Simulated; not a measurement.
## Al2O3 (R-3c): Ru_Al, q = −1

Aim: the structure, spin and electronic states of Ru_Al in Al2O3 (R-3c) with charge −1. The model is a cell of 80 host atoms with 1 Al taken out and 1 Ru put in.

Calculated with an electronic-structure code; plane-wave PAW DFT, PBEsol; relaxation and single points of a defect supercell at fixed charge in a uniform background.

## (1) The starting structure

The cell holds 80 atoms: 31 Al, 1 Ru and 48 O. Its edges and angles: a = 10.278 Å, b = 10.278 Å, c = 10.278 Å, α = 55.3°, β = 55.3°, γ = 55.3°. It derives from Al2O3 (space group R-3c). Nearest the centre at fractional (0.426, 0.426, 0.426): Ru2 at 0.00 Å, O49 at 1.86 Å, O20 at 1.86 Å, O26 at 1.86 Å, O47 at 1.97 Å, O25 at 1.97 Å, O18 at 1.97 Å, Al1 at 2.66 Å. The cell carries charge −1.

Screening for the image-charge correction: ε∞ = (3.29, 3.29, 3.26), ε0 = (9.66, 9.66, 11.75), from a response run on this crystal (DFPT, PBEsol) at that run's own cell.

The cell's shortest repeat is 9.5 Å.

Spin is on, and the cell's moment is fixed at 2 μB.

## (2) Relaxation, PBEsol

Each atom starts 0.05 Å or so off its site in a random direction: a symmetric start keeps its symmetry, and would miss off-centre moves and Jahn–Teller distortions. Forces are taken at one point at (¼, ¼, ¼). The cell holds 1 electron more than the neutral one, with a uniform background that keeps it neutral on the whole. The moment is locked at 2 μB to get this spin state; other moments, where tried, are runs of their own.

qm1_M2.relax/input.yaml reads:

```yaml
crystal:
  lattice:
    - [4.77330533, 2.75586912, 8.67524507]
    - [-4.77330533, 2.75586912, 8.67524507]
    - [0.0, -5.51173823, 8.67524507]
  atoms:
    - { symbol: Al, position: [0.3239766, 0.3239766, 0.3239766] }
    - { symbol: Ru, position: [0.4260234, 0.4260234, 0.4260234], spin: 2.0 }
    - { symbol: Al, position: [0.0739766, 0.0739766, 0.0739766] }
    - { symbol: Al, position: [0.1760234, 0.1760234, 0.1760234] }
    - { symbol: O, position: [0.22208415, 0.02791585, 0.375] }
    - { symbol: O, position: [0.47208415, 0.125, 0.27791585] }
    - { symbol: O, position: [0.02791585, 0.375, 0.22208415] }
    - { symbol: O, position: [0.375, 0.22208415, 0.02791585] }
    - { symbol: O, position: [0.125, 0.27791585, 0.47208415] }
    - { symbol: O, position: [0.27791585, 0.47208415, 0.125] }
    - { symbol: Al, position: [0.3239766, 0.3239766, 0.8239766] }
    - { symbol: Al, position: [0.4260234, 0.4260234, 0.9260234] }
    - { symbol: Al, position: [0.0739766, 0.0739766, 0.5739766] }
    - { symbol: Al, position: [0.1760234, 0.1760234, 0.6760234] }
    - { symbol: O, position: [0.22208415, 0.02791585, 0.875] }
    - { symbol: O, position: [0.47208415, 0.125, 0.77791585] }
    - { symbol: O, position: [0.02791585, 0.375, 0.72208415] }
    - { symbol: O, position: [0.375, 0.22208415, 0.52791585] }
    - { symbol: O, position: [0.125, 0.27791585, 0.97208415] }
    - { symbol: O, position: [0.27791585, 0.47208415, 0.625] }
    - { symbol: Al, position: [0.3239766, 0.8239766, 0.3239766] }
    - { symbol: Al, position: [0.4260234, 0.9260234, 0.4260234] }
    - { symbol: Al, position: [0.0739766, 0.5739766, 0.0739766] }
    - { symbol: Al, position: [0.1760234, 0.6760234, 0.1760234] }
    - { symbol: O, position: [0.22208415, 0.52791585, 0.375] }
    - { symbol: O, position: [0.47208415, 0.625, 0.27791585] }
    - { symbol: O, position: [0.02791585, 0.875, 0.22208415] }
    - { symbol: O, position: [0.375, 0.72208415, 0.02791585] }
    - { symbol: O, position: [0.125, 0.77791585, 0.47208415] }
    - { symbol: O, position: [0.27791585, 0.97208415, 0.125] }
    - { symbol: Al, position: [0.3239766, 0.8239766, 0.8239766] }
    - { symbol: Al, position: [0.4260234, 0.9260234, 0.9260234] }
    - { symbol: Al, position: [0.0739766, 0.5739766, 0.5739766] }
    - { symbol: Al, position: [0.1760234, 0.6760234, 0.6760234] }
    - { symbol: O, position: [0.22208415, 0.52791585, 0.875] }
    - { symbol: O, position: [0.47208415, 0.625, 0.77791585] }
    - { symbol: O, position: [0.02791585, 0.875, 0.72208415] }
    - { symbol: O, position: [0.375, 0.72208415, 0.52791585] }
    - { symbol: O, position: [0.125, 0.77791585, 0.97208415] }
    - { symbol: O, position: [0.27791585, 0.97208415, 0.625] }
    - { symbol: Al, position: [0.8239766, 0.3239766, 0.3239766] }
    - { symbol: Al, position: [0.9260234, 0.4260234, 0.4260234] }
    - { symbol: Al, position: [0.5739766, 0.0739766, 0.0739766] }
    - { symbol: Al, position: [0.6760234, 0.1760234, 0.1760234] }
    - { symbol: O, position: [0.72208415, 0.02791585, 0.375] }
    - { symbol: O, position: [0.97208415, 0.125, 0.27791585] }
    - { symbol: O, position: [0.52791585, 0.375, 0.22208415] }
    - { symbol: O, position: [0.875, 0.22208415, 0.02791585] }
    - { symbol: O, position: [0.625, 0.27791585, 0.47208415] }
    - { symbol: O, position: [0.77791585, 0.47208415, 0.125] }
    - { symbol: Al, position: [0.8239766, 0.3239766, 0.8239766] }
    - { symbol: Al, position: [0.9260234, 0.4260234, 0.9260234] }
    - { symbol: Al, position: [0.5739766, 0.0739766, 0.5739766] }
    - { symbol: Al, position: [0.6760234, 0.1760234, 0.6760234] }
    - { symbol: O, position: [0.72208415, 0.02791585, 0.875] }
    - { symbol: O, position: [0.97208415, 0.125, 0.77791585] }
    - { symbol: O, position: [0.52791585, 0.375, 0.72208415] }
    - { symbol: O, position: [0.875, 0.22208415, 0.52791585] }
    - { symbol: O, position: [0.625, 0.27791585, 0.97208415] }
    - { symbol: O, position: [0.77791585, 0.47208415, 0.625] }
    - { symbol: Al, position: [0.8239766, 0.8239766, 0.3239766] }
    - { symbol: Al, position: [0.9260234, 0.9260234, 0.4260234] }
    - { symbol: Al, position: [0.5739766, 0.5739766, 0.0739766] }
    - { symbol: Al, position: [0.6760234, 0.6760234, 0.1760234] }
    - { symbol: O, position: [0.72208415, 0.52791585, 0.375] }
    - { symbol: O, position: [0.97208415, 0.625, 0.27791585] }
    - { symbol: O, position: [0.52791585, 0.875, 0.22208415] }
    - { symbol: O, position: [0.875, 0.72208415, 0.02791585] }
    - { symbol: O, position: [0.625, 0.77791585, 0.47208415] }
    - { symbol: O, position: [0.77791585, 0.97208415, 0.125] }
    - { symbol: Al, position: [0.8239766, 0.8239766, 0.8239766] }
    - { symbol: Al, position: [0.9260234, 0.9260234, 0.9260234] }
    - { symbol: Al, position: [0.5739766, 0.5739766, 0.5739766] }
    - { symbol: Al, position: [0.6760234, 0.6760234, 0.6760234] }
    - { symbol: O, position: [0.72208415, 0.52791585, 0.875] }
    - { symbol: O, position: [0.97208415, 0.625, 0.77791585] }
    - { symbol: O, position: [0.52791585, 0.875, 0.72208415] }
    - { symbol: O, position: [0.875, 0.72208415, 0.52791585] }
    - { symbol: O, position: [0.625, 0.77791585, 0.97208415] }
    - { symbol: O, position: [0.77791585, 0.97208415, 0.625] }
  host:
    repeats: [2, 2, 2]
    atoms:
      - { symbol: Al, position: [0.6479532, 0.6479532, 0.6479532] }
      - { symbol: Al, position: [0.8520468, 0.8520468, 0.8520468] }
      # ... 8 more atoms of the perfect host
total_charge: -1
basis:
  ecutwfc: 420
  xc_grid: 2
hamiltonian:
  xc: pbesol
  pseudopotentials: { kind: paw, paw: { folder: soft_1 }, xc_functional: pbe }
kpoints:
  mp_grid: { grid: [1, 1, 1], shift: [0.25, 0.25, 0.25] }
magnetization:
  spin_polarized: true
  initial_magnetization: 2
  spin_locking: { lock_magnetization: hard }
scf:
  occupations: { method: fixed }
  max_iter: 60
output:
  forces: true
  charged_corrections:
    epsilon: [3.29, 3.29, 3.26]
    static_epsilon: [9.66, 9.66, 11.75]
    defect_position: [0.426023, 0.426023, 0.426023]
relax:
  f_tol: 0.02
  max_steps: 80
  random_displacement: { amplitude: 0.05, seed: 9176 }
checkpoint:
  write: "../qm1_M2.relax.run"
  compress: false
  write_wavefunctions: true
  write_every: 100000
```

Started as:

```console
dft run input.yaml --threads 4 --pin off --max-ram 15073MiB --backend cpu --events-out ev --progress --plain --runs-dir out
```

Numbers of over 12 decimals in the logs are rounded to 6 here.

What it wrote:

```text
[... repeated set-up lines and file paths are left out, and long positions are rounded to six places ...]
Engine: dft, aarch64-unknown-linux-gnu
Pseudopotentials: kind: paw
Pseudopotential: Al, paw, valence charge 3, recommended cutoff 420 eV (normal), soft_1/Al.paw
Pseudopotential: Ru, paw, valence charge 16, recommended cutoff 420 eV (normal), soft_1/Ru.paw
Pseudopotential: O, paw, valence charge 6, recommended cutoff 420 eV (normal), soft_1/O.paw
Functional definition: PBEsol
  exchange = pbesol_x
  correlation = pbesol_c
Crystal: 80 atoms, lattice volume = 684.717 Å³
Basis set: ecut = 420 eV, 13355 PW (Γ), exchange–correlation on 144×144×144 points (8 copies of the dense FFT grid, shifted against one another)
Bands: 280, of which v1, the nominal top of the filled ones, is band 199 counted from 1 (198 counted from 0)
Symmetry: 1 space group operations
k-points: 1
Non-local potential: Al, projectors of the file, l = 0: 2, l = 1: 2, l = 2: 1
Non-local potential: Ru, projectors of the file, l = 0: 3, l = 1: 2, l = 2: 2, l = 3: 1
Non-local potential: O, projectors of the file, l = 0: 2, l = 1: 2, l = 2: 1
PAW form: soft (Blöchl's): semilocal exchange-correlation on the pseudo side does not see the compensation charge
PAW frozen core: Al, regenerated for the run's functional, and the local potential with it (the file was generated under x = pbe(κ = 0.804, μ = 0.219515), c = pbe(β = 0.066725))
PAW frozen core: Ru, regenerated for the run's functional, and the local potential with it (the file was generated under x = pbe(κ = 0.804, μ = 0.219515), c = pbe(β = 0.066725))
PAW frozen core: O, regenerated for the run's functional, and the local potential with it (the file was generated under x = pbe(κ = 0.804, μ = 0.219515), c = pbe(β = 0.066725))
PAW one-centre angular grid: Al, 110 points (default); XC on 64 Gauss nodes
PAW one-centre angular grid: Ru, 590 points (default); XC on 64 Gauss nodes
PAW one-centre angular grid: O, 110 points (default); XC on 64 Gauss nodes
Initial density: superposition of atomic densities (chi_scale 0.1, normalization cell, long waves kept (reshape's long-wave potential 0.26 eV rms))
Starting moments: Σ|m| = 2 μB on 1 of 80 sites
Initial wavefunctions: pseudopotential atomic-orbital guess
Functional: x = pbesol(κ = 0.804, μ = 0.123457), c = pbesol(β = 0.046)
SCF iter   1: F=—  HF=-49122.598506 eV  |F-HF|=—  |Δ(HF+E_count)|=         —  Δρ=5.84e-2 (↑5.70e-2 ↓5.84e-2)  dr2=9.24e1  dr2_m=5.91e-1  M=2.000 μB ∫|m|=2.031 μB  β_m=0.30  ethr=3.10e-3  ⟨swp⟩=5.0  Hψ=1682  notcnv=0  defer=156
preconditioner: auto → Resta (q_TF=auto, 2.492 Å⁻¹)  ε∞=3.4  [insulator: Δε(μ)=0.163 eV  Ē_g=18.119 eV  n_scr=174 (ndim 8)  ℏωp=28.0 eV  f_vac=0.000  ε∞_Penn≈3.4]
spin=Collinear: Resta preconditioning applied to the charge; magnetization (m = ρ↑ − ρ↓) channel mixes plain (no charge-response kernel on spin).
SCF iter   2: F=—  HF=-49103.859863 eV  |F-HF|=—  |Δ(HF+E_count)|=    1.87e1  Δρ=3.16e-2 (↑3.16e-2 ↓3.04e-2)  dr2=2.11e1  dr2_m=8.34e-1  M=2.000 μB ∫|m|=2.050 μB  β_m=0.42  ethr=3.10e-3  ⟨swp⟩=3.0  Hψ=984  notcnv=0  defer=156
SCF iter   3: F=—  HF=-49099.101923 eV  |F-HF|=—  |Δ(HF+E_count)|=    4.76e0  Δρ=2.03e-2 (↑2.03e-2 ↓1.60e-2)  dr2=9.66e0  dr2_m=2.43e-1  M=2.000 μB ∫|m|=2.044 μB  β_m=0.41  ethr=3.10e-3  ⟨swp⟩=2.0  Hψ=899  notcnv=0  defer=156
SCF iter   4: F=—  HF=-49098.492761 eV  |F-HF|=—  |Δ(HF+E_count)|=   6.09e-1  Δρ=1.18e-2 (↑1.18e-2 ↓9.54e-3)  dr2=1.44e0  dr2_m=1.40e-1  M=2.000 μB ∫|m|=2.039 μB  β_m=0.52  ethr=2.43e-3  ⟨swp⟩=2.5  Hψ=975  notcnv=0  defer=158
SCF iter   5: F=—  HF=-49098.319620 eV  |F-HF|=—  |Δ(HF+E_count)|=   1.73e-1  Δρ=4.96e-3 (↑4.96e-3 ↓3.34e-3)  dr2=3.14e-1  dr2_m=4.09e-2  M=2.000 μB ∫|m|=2.038 μB  β_m=0.48  ethr=3.63e-4  ⟨swp⟩=2.0  Hψ=976  notcnv=0  defer=158
SCF iter   6: F=—  HF=-49098.294990 eV  |F-HF|=—  |Δ(HF+E_count)|=   2.46e-2  Δρ=3.03e-3 (↑3.03e-3 ↓1.11e-3)  dr2=1.15e-1  dr2_m=1.58e-2  M=2.000 μB ∫|m|=2.039 μB  β_m=0.62  ethr=7.89e-5  ⟨swp⟩=2.5  Hψ=418  notcnv=0  defer=158
SCF iter   7: F=—  HF=-49098.283678 eV  |F-HF|=—  |Δ(HF+E_count)|=   1.13e-2  Δρ=1.72e-3 (↑1.72e-3 ↓5.07e-4)  dr2=3.35e-2  dr2_m=5.48e-3  M=2.000 μB ∫|m|=2.039 μB  β_m=0.81  ethr=2.89e-5  ⟨swp⟩=3.0  Hψ=894  notcnv=0  defer=158
SCF iter   8: F=—  HF=-49098.279157 eV  |F-HF|=—  |Δ(HF+E_count)|=   4.52e-3  Δρ=5.01e-4 (↑5.01e-4 ↓4.59e-4)  dr2=3.47e-3  dr2_m=6.98e-4  M=2.000 μB ∫|m|=2.039 μB  β_m=0.82  ethr=8.43e-6  ⟨swp⟩=3.0  Hψ=898  notcnv=0  defer=158
SCF iter   9: F=—  HF=-49098.279175 eV  |F-HF|=—  |Δ(HF+E_count)|=   1.75e-5  Δρ=2.92e-4 (↑1.52e-4 ↓2.92e-4)  dr2=5.57e-4  dr2_m=1.26e-4  M=2.000 μB ∫|m|=2.039 μB  β_m=0.84  ethr=8.71e-7  ⟨swp⟩=2.0  Hψ=892  notcnv=0  defer=158
SCF iter  10: F=—  HF=-49098.279149 eV  |F-HF|=—  |Δ(HF+E_count)|=   2.58e-5  Δρ=9.43e-5 (↑9.43e-5 ↓7.27e-5)  dr2=1.64e-4  dr2_m=1.03e-5  M=2.000 μB ∫|m|=2.039 μB  β_m=0.78  ethr=1.40e-7  ⟨swp⟩=3.0  Hψ=813  notcnv=0  defer=158
SCF iter  11: F=—  HF=-49098.279121 eV  |F-HF|=—  |Δ(HF+E_count)|=   2.85e-5  Δρ=2.94e-5 (↑2.94e-5 ↓2.88e-5)  dr2=1.35e-5  dr2_m=2.62e-6  M=2.000 μB ∫|m|=2.039 μB  β_m=0.83  ethr=4.12e-8  ⟨swp⟩=2.0  Hψ=803  notcnv=0  defer=158
SCF iter  12: F=—  HF=-49098.279119 eV  |F-HF|=—  |Δ(HF+E_count)|=   1.63e-6  Δρ=1.36e-5 (↑6.84e-6 ↓1.36e-5)  dr2=1.39e-6  dr2_m=2.28e-7  M=2.000 μB ∫|m|=2.039 μB  β_m=0.77  ethr=2.51e-9  ⟨swp⟩=4.0  Hψ=1369  notcnv=0
SCF iter  13: F=-49098.279119 eV  HF=-49098.279119 eV  |F-HF|=8.31e-8  |Δ(HF+E_count)|=   2.00e-7  Δρ=6.06e-6 (↑2.31e-6 ↓6.06e-6)  dr2=1.80e-7  dr2_m=5.38e-8  M=2.000 μB ∫|m|=2.039 μB  ethr=3.49e-10  ⟨swp⟩=3.0  Hψ=1166  notcnv=0
SCF 1 converged in 13 iterations: F = -49098.279119 eV  dr2 = 1.80e-7
  greatest PAW one-centre occupation: 1.000 electrons in one spin orbital (limit 2), on the Ru atom at site 1 (counted from 0), in its partial waves of l = 1
relax step   1: F+E_penalty+E_count = -49098.27911875 eV  Δ(F+E_penalty+E_count) = +0.000e0 eV  max|allowed force component| = 4.981e0 eV/Å  Δτ_max = 0.0000 Å  (13 SCF iters, dr2 threshold 1.00e-5 eV, accepted)
[... the SCF cycles and remarks between the steps are left out from here to the last step ...]
relax step   2: F+E_penalty+E_count = -49100.68354273 eV  Δ(F+E_penalty+E_count) = -2.404e0 eV  max|allowed force component| = 2.413e0 eV/Å  Δτ_max = 0.0986 Å  (33 SCF iters, dr2 threshold 1.00e-4 eV, accepted)
relax step   3: F+E_penalty+E_count = -49102.51952935 eV  Δ(F+E_penalty+E_count) = -1.836e0 eV  max|allowed force component| = 1.771e0 eV/Å  Δτ_max = 0.2000 Å  (9 SCF iters, dr2 threshold 1.00e-4 eV, accepted)
[...]
relax step   7: F+E_penalty+E_count = -49102.91177090 eV  Δ(F+E_penalty+E_count) = -5.219e-2 eV  max|allowed force component| = 8.923e-2 eV/Å  Δτ_max = 0.0358 Å  (12 SCF iters, accepted)
relax step   8: F+E_penalty+E_count = -49102.91427602 eV  Δ(F+E_penalty+E_count) = -2.505e-3 eV  max|allowed force component| = 4.997e-2 eV/Å  Δτ_max = 0.0095 Å  (9 SCF iters, dr2 threshold 4.98e-7 eV, accepted)
relax step   9: F+E_penalty+E_count = -49102.91501390 eV  Δ(F+E_penalty+E_count) = -7.379e-4 eV  max|allowed force component| = 3.397e-2 eV/Å  Δτ_max = 0.0037 Å  (9 SCF iters, accepted)
SCF iter   1: F=—  HF=-49102.914762 eV  |F-HF|=—  |Δ(HF+E_count)|=         —  Δρ=4.49e-4 (↑2.35e-4 ↓4.49e-4)  dr2=7.67e-4  dr2_m=3.02e-4  M=2.000 μB ∫|m|=2.050 μB  β_m=0.30  ethr=1.89e-6  ⟨swp⟩=5.0  Hψ=1076  notcnv=0  defer=158
SCF iter   2: F=—  HF=-49102.914777 eV  |F-HF|=—  |Δ(HF+E_count)|=   1.42e-5  Δρ=3.30e-4 (↑1.72e-4 ↓3.30e-4)  dr2=3.66e-4  dr2_m=1.80e-4  M=2.000 μB ∫|m|=2.050 μB  β_m=0.65  ethr=1.93e-7  ⟨swp⟩=2.0  Hψ=777  notcnv=0  defer=155
SCF iter   3: F=—  HF=-49102.914887 eV  |F-HF|=—  |Δ(HF+E_count)|=   1.10e-4  Δρ=1.79e-4 (↑3.83e-5 ↓1.79e-4)  dr2=7.95e-5  dr2_m=5.70e-5  M=2.000 μB ∫|m|=2.050 μB  β_m=0.82  ethr=9.19e-8  ⟨swp⟩=2.5  Hψ=808  notcnv=0  defer=155
SCF iter   4: F=—  HF=-49102.915397 eV  |F-HF|=—  |Δ(HF+E_count)|=   5.10e-4  Δρ=9.84e-5 (↑5.51e-5 ↓9.84e-5)  dr2=2.27e-5  dr2_m=2.30e-5  M=2.000 μB ∫|m|=2.050 μB  β_m=0.91  ethr=2.00e-8  ⟨swp⟩=2.5  Hψ=807  notcnv=0  defer=154
SCF iter   5: F=—  HF=-49102.915431 eV  |F-HF|=—  |Δ(HF+E_count)|=   3.42e-5  Δρ=6.58e-5 (↑2.90e-5 ↓6.58e-5)  dr2=2.70e-5  dr2_m=5.95e-6  M=2.000 μB ∫|m|=2.050 μB  β_m=0.95  ethr=5.71e-9  ⟨swp⟩=2.5  Hψ=1004  notcnv=0  defer=154
SCF iter   6: F=—  HF=-49102.915433 eV  |F-HF|=—  |Δ(HF+E_count)|=   2.20e-6  Δρ=1.57e-5 (↑1.41e-5 ↓1.57e-5)  dr2=3.36e-6  dr2_m=1.92e-7  M=2.000 μB ∫|m|=2.050 μB  β_m=0.86  ethr=5.71e-9  ⟨swp⟩=2.5  Hψ=807  notcnv=0  defer=155
SCF iter   7: F=—  HF=-49102.915433 eV  |F-HF|=—  |Δ(HF+E_count)|=   5.37e-7  Δρ=6.48e-6 (↑4.42e-6 ↓6.48e-6)  dr2=4.21e-7  dr2_m=4.06e-8  M=2.000 μB ∫|m|=2.050 μB  β_m=0.83  ethr=8.45e-10  ⟨swp⟩=2.0  Hψ=803  notcnv=0  defer=155
iter 8 did not close the SCF: its close was put off for a magnetic moment that had not settled (scf_convergence_deferred on its scf_iter line)
SCF iter   8: F=-49102.915432 eV  HF=-49102.915433 eV  |F-HF|=1.40e-8  |Δ(HF+E_count)|=   5.88e-8  Δρ=3.68e-6 (↑1.43e-6 ↓3.68e-6)  dr2=5.33e-8  dr2_m=2.08e-8  M=2.000 μB ∫|m|=2.050 μB  β_m=0.84  ethr=2.51e-11  ⟨swp⟩=2.5  Hψ=1722  notcnv=0
SCF iter   9: F=-49102.915433 eV  HF=-49102.915433 eV  |F-HF|=1.01e-9  |Δ(HF+E_count)|=   6.53e-9  Δρ=1.31e-6 (↑3.34e-7 ↓1.31e-6)  dr2=5.70e-9  dr2_m=2.85e-9  M=2.000 μB ∫|m|=2.050 μB  ethr=1.34e-11  ⟨swp⟩=1.0  Hψ=1376  notcnv=0
SCF 10 converged in 9 iterations: F = -49102.915433 eV  dr2 = 5.70e-9
relax step  10: F+E_penalty+E_count = -49102.91543251 eV  Δ(F+E_penalty+E_count) = -4.186e-4 eV  max|allowed force component| = 1.274e-2 eV/Å  Δτ_max = 0.0048 Å  (9 SCF iters, accepted)
NSCF: frozen V_eff on 1 k-points
the band table was solved once a step of the walk had ended and its energy, with any forces and stress, was formed, with the checks that follow a solve (2816 applications of the Hamiltonian). They found nothing against the state; [...]
SCF converged after 9 iterations
Stability checked in part: among states of this total moment the steps that led to this state did not find it unstable. No probe was made; neither looks for a lower state of another moment (fixed_total_moment; see scf.lower_state_search)
Magnetization: 2.0000 μB (200.0000 up, 198.0000 down)
Absolute magnetization: 2.0514 μB (∫|ρ↑−ρ↓|, with the PAW one-centre terms)
Spin contamination: 0.0038 ħ² per cell (⟨S²⟩ above its minimum at these occupations)
Per-site moments (μB) at R_I (Å): [(-0.000106579, 0.770472), (1.174553, 0.834528), (9.724415363953498e-5, 0.766083), [... 77 left out ...]
Free energy (F): -49102.915433 eV
Harris-Foulkes:  -49102.915433 eV  (|F-HF|=1.01e-9)
Internal energy: -49102.915433 eV  (E = F + TS)
E sigma→0 (E₀):  -49102.915433 eV
Fermi energy:    12.133990 (↑ 12.600197, ↓ 11.360915) eV
--- Per-component energies (eV) ---
  E_band       = 310.796345
  E_kinetic    = 9557.529823
  E_local      = -18085.498490  (includes V_loc(G=0)·N_el)
  E_nonlocal   = 3247.926312
  E_hartree    = 6860.893357
  E_xc         = -4821.129501
  E_vxc        = -5611.627881  (∫ρ·V_xc dr)
  E_paw        = -25170.376924  (= ΣΔE_a)
  E_vpaw       = -2519.358613  (= ΣTr[D̂ρ^β])
  E_aug_tail   = 0.038729  (compensation charges beyond the density's cutoff)
  E_ewald      = -20694.839165
  E_core_change = 2.540427  (= ΣΔE_core)
  E_smearing   = -0.000000  (= −TS)
  E_closure    = 0.000000  (closes the sum)
  E_deformation_potential = -18.804681  (in the stress; not in F)
  Σ components = -49102.915433   (vs F -49102.915433, Δ=0.00e0)
--- Forces (eV/Å), atoms counted from 1 ---
  atom   1  Al     0.00255132     0.00391095     0.00211348
  atom   2  Ru    -0.00038291    -0.00991657     0.00565029
  [... 15 atoms left out ...]
  atom  18  O      0.00359343    -0.00672106    -0.00439624
  [... 1 atom left out ...]
  atom  20  O      0.00283282    -0.00212793    -0.00851061
  [... 4 atoms left out ...]
  atom  25  O     -0.00011819     0.00116705     0.00403304
  atom  26  O      0.00696706     0.00669094     0.01092092
  [... 20 atoms left out ...]
  atom  47  O     -0.00399237     0.00641923    -0.01273576
  [... 1 atom left out ...]
  atom  49  O      0.00335858     0.00723923     0.00478885
  [... 3 atoms left out ...]
  atom  53  Al    -0.01019798     0.00364320    -0.00167041
  [... 9 atoms left out ...]
  atom  63  Al    -0.00500923    -0.00617442    -0.00036196
  [... 17 atoms left out ...]
  max |Σ_I F_I| component: 6.89e-6 eV/Å
--- Charged-cell corrections in eV (Makov–Payne, q = -1.000 e, ε = [9.660, 9.660, 11.750]) ---
  F (periodic)     = -49102.915433  (uncorrected; the corrections below are reported, never added to it)
  E_corr1          = +0.228800  (monopole, q²α_M/2ε̄L, of the cell on which ε is isotropic)
  F Makov-Payne    = -49102.686633  (F + E_corr1; no measured alignment; for a localised charge, not one spread in a band: unchecked)
  no potential alignment in this run, which stands beside a crystal: run the host's input off dft write-host-input, and read the two finished runs by dft place-levels (neither reads a slab, a wire or a sheet, whose cell leaves a vacuum)
--- Band table (eV) ---
  k-point 0 ↑: bands = ["-61.2812", "-31.9346", "-31.2359", "-31.1925", [... 272 left out ...] "20.8101", "20.9345", "20.9451", "20.9784"]
  k-point 0 ↓: bands = ["-60.1322", "-30.6382", "-30.4099", "-29.7088", [... 272 left out ...] "20.8329", "20.9405", "20.9589", "20.9872"]
--- Relaxed structure (10 steps of the walk, 9 accepted, 0 SCFs on fresh bases) ---
  F+E_penalty+E_count = -49102.91543251 eV   max|allowed force component| = 1.274e-2 eV/Å
  atoms:
    - { symbol: Al, position: [0.320773, 0.328440, 0.325267] }
    - { symbol: Ru, position: [0.428192, 0.429947, 0.427223] }
    [... 15 atoms left out ...]
    - { symbol: O, position: [0.373134, 0.212643, 0.532973] }
    [... 1 atom left out ...]
    - { symbol: O, position: [0.261215, 0.478532, 0.643746] }
    [... 4 atoms left out ...]
    - { symbol: O, position: [0.193505, 0.532052, 0.374178] }
    - { symbol: O, position: [0.473842, 0.648132, 0.261784] }
    [... 20 atoms left out ...]
    - { symbol: O, position: [0.529867, 0.376965, 0.210744] }
    [... 1 atom left out ...]
    - { symbol: O, position: [0.656560, 0.248239, 0.476791] }
    [... 3 atoms left out ...]
    - { symbol: Al, position: [0.574876, 0.075960, 0.573964] }
    [... 9 atoms left out ...]
    - { symbol: Al, position: [0.572263, 0.576050, 0.076495] }
    [... 17 atoms left out ...]
```

It took 3.4 min on 4 threads of Arm Neoverse V2, shared host; peak memory 2.4 GiB; 13 min of CPU time.

(Continued in part 2 of 2.)

[Logs are printed without paths, hosts, clocks, repeated set-up lines and the standing remarks that a program may print on its own settings, such as how far it seeks lower states.]

[Hosts, paths, dates, database ids (printed as entryN), source tags and the programs' standing remarks are cut or masked in the printed files.]

[A defect's name tells the site on which it was built; relaxed atoms can leave that site.]

[For some hosts the program warned that the k-mesh of the response run may be too coarse for force constants and the static dielectric constant; such warnings are not shown here.]
